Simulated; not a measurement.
# ZnAg (Pm-3m): vibrational entropy S against temperature, fitted and tested on a withheld row

System: ZnAg (Pm-3m), 1 Zn and 1 Ag in the cell. Cell as run: a = 3.117, b = 3.117, c = 3.117 Å, angles 90.0, 90.0, 90.0°, 2 atoms. From the study “ZnAg (Pm-3m): phonons and vibrational spectra”.

Method: DFT PBEsol, scalar-relativistic, plane waves, PAW; PAW set soft_1. Settings shared by all rows: cutoff 420 eV, 16×16×16 k-mesh, 4×4×4 q-mesh, Methfessel-Paxton occupations, smearing width 0.2 eV, PAW set soft 1. The program's warnings: eigensolver not converged. The phonon runs are without spin polarisation, although the cell has an odd electron count. A phonon run warned that its eigensolver left some bands unconverged in a pass. These are harmonic frequencies at zero temperature: anharmonic shifts, linewidths and thermal expansion are left out.

Harmonic thermodynamic functions per atom, from the density of states. Interpolated from a 4×4×4 q mesh.

Computed values, one withheld:

| temperature (K) | vibrational entropy S (J/mol-atom/K) |
| --- | --- |
| 0 | 0.00 |
| 50 | 7.18 |
| 100 | 18.10 |
| 200 | 33.19 |
| 300 | 42.85 |
| 400 | 49.87 |
| 500 | 55.36 |
| 600 | ? |
| 700 | 63.68 |
| 800 | 67.00 |
| 900 | 69.92 |
| 1000 | 72.54 |

What vibrational entropy S should the row at temperature = 600 K hold? Fit a suitable law to the other rows.

**Law.** At high temperature the harmonic entropy is S = 3R [ln(T/θ₀) + 1] + b/T², with kθ₀ the geometric mean of ħω, so S − 3R ln T is a straight line in 1/T² (3R = 24.943 J/(mol K), T in K). Only rows from 300 K up are used. In symbols, S − 3R ln T = c0 + c1 (10⁴/T²), with vibrational entropy S in J/mol-atom/K.

**Fit.** Least squares on 7 rows: the means are 0.0388556 for 10⁴/T² and -99.6619 for S − 3R ln T; the sums about the means are Sxx = 0.00819644 and Sxy = 0.027669. So c1 = Sxy/Sxx = 3.3757 and c0 = -99.6619 − c1 × 0.0388556 = -99.7931.

| temperature (K) | 10⁴/T² | S − 3R ln T | computed | fit | computed − fit |
| --- | --- | --- | --- | --- | --- |
| 300 | 0.11111 | -99.4217 | 42.85 | 42.854 | -0.004 |
| 400 | 0.0625 | -99.5775 | 49.87 | 49.865 | 0.005 |
| 500 | 0.04 | -99.6535 | 55.36 | 55.355 | 0.005 |
| 700 | 0.020408 | -99.7262 | 63.68 | 63.682 | -0.002 |
| 800 | 0.015625 | -99.7369 | 67.00 | 66.997 | 0.003 |
| 900 | 0.012346 | -99.7549 | 69.92 | 69.923 | -0.003 |
| 1000 | 0.01 | -99.7629 | 72.54 | 72.544 | -0.004 |

The intercept is 3R (1 − ln θ₀), so θ₀ = exp(1 − c0/3R) = 149 K, or 103 cm⁻¹.

**Prediction.** At temperature = 600 K, 10⁴/T² = 0.027778, the fit gives S − 3R ln T = -99.6993, so the law predicts 59.862 J/mol-atom/K. The computed value is 59.86 J/mol-atom/K, within one unit of its last digit of the prediction. The row lies between fitted rows, so this is an interpolation.

Run time: 9.3 min on 4 threads of Arm Neoverse V1, shared host (DFPT phonons, PBEsol, ZnAg, 2 atoms, k-mesh 16×16×16, cutoff 420 eV, q-mesh 4×4×4).

[Hosts, paths, dates, database ids (printed as entryN), source tags and the programs' standing remarks are cut or masked in the printed files.]
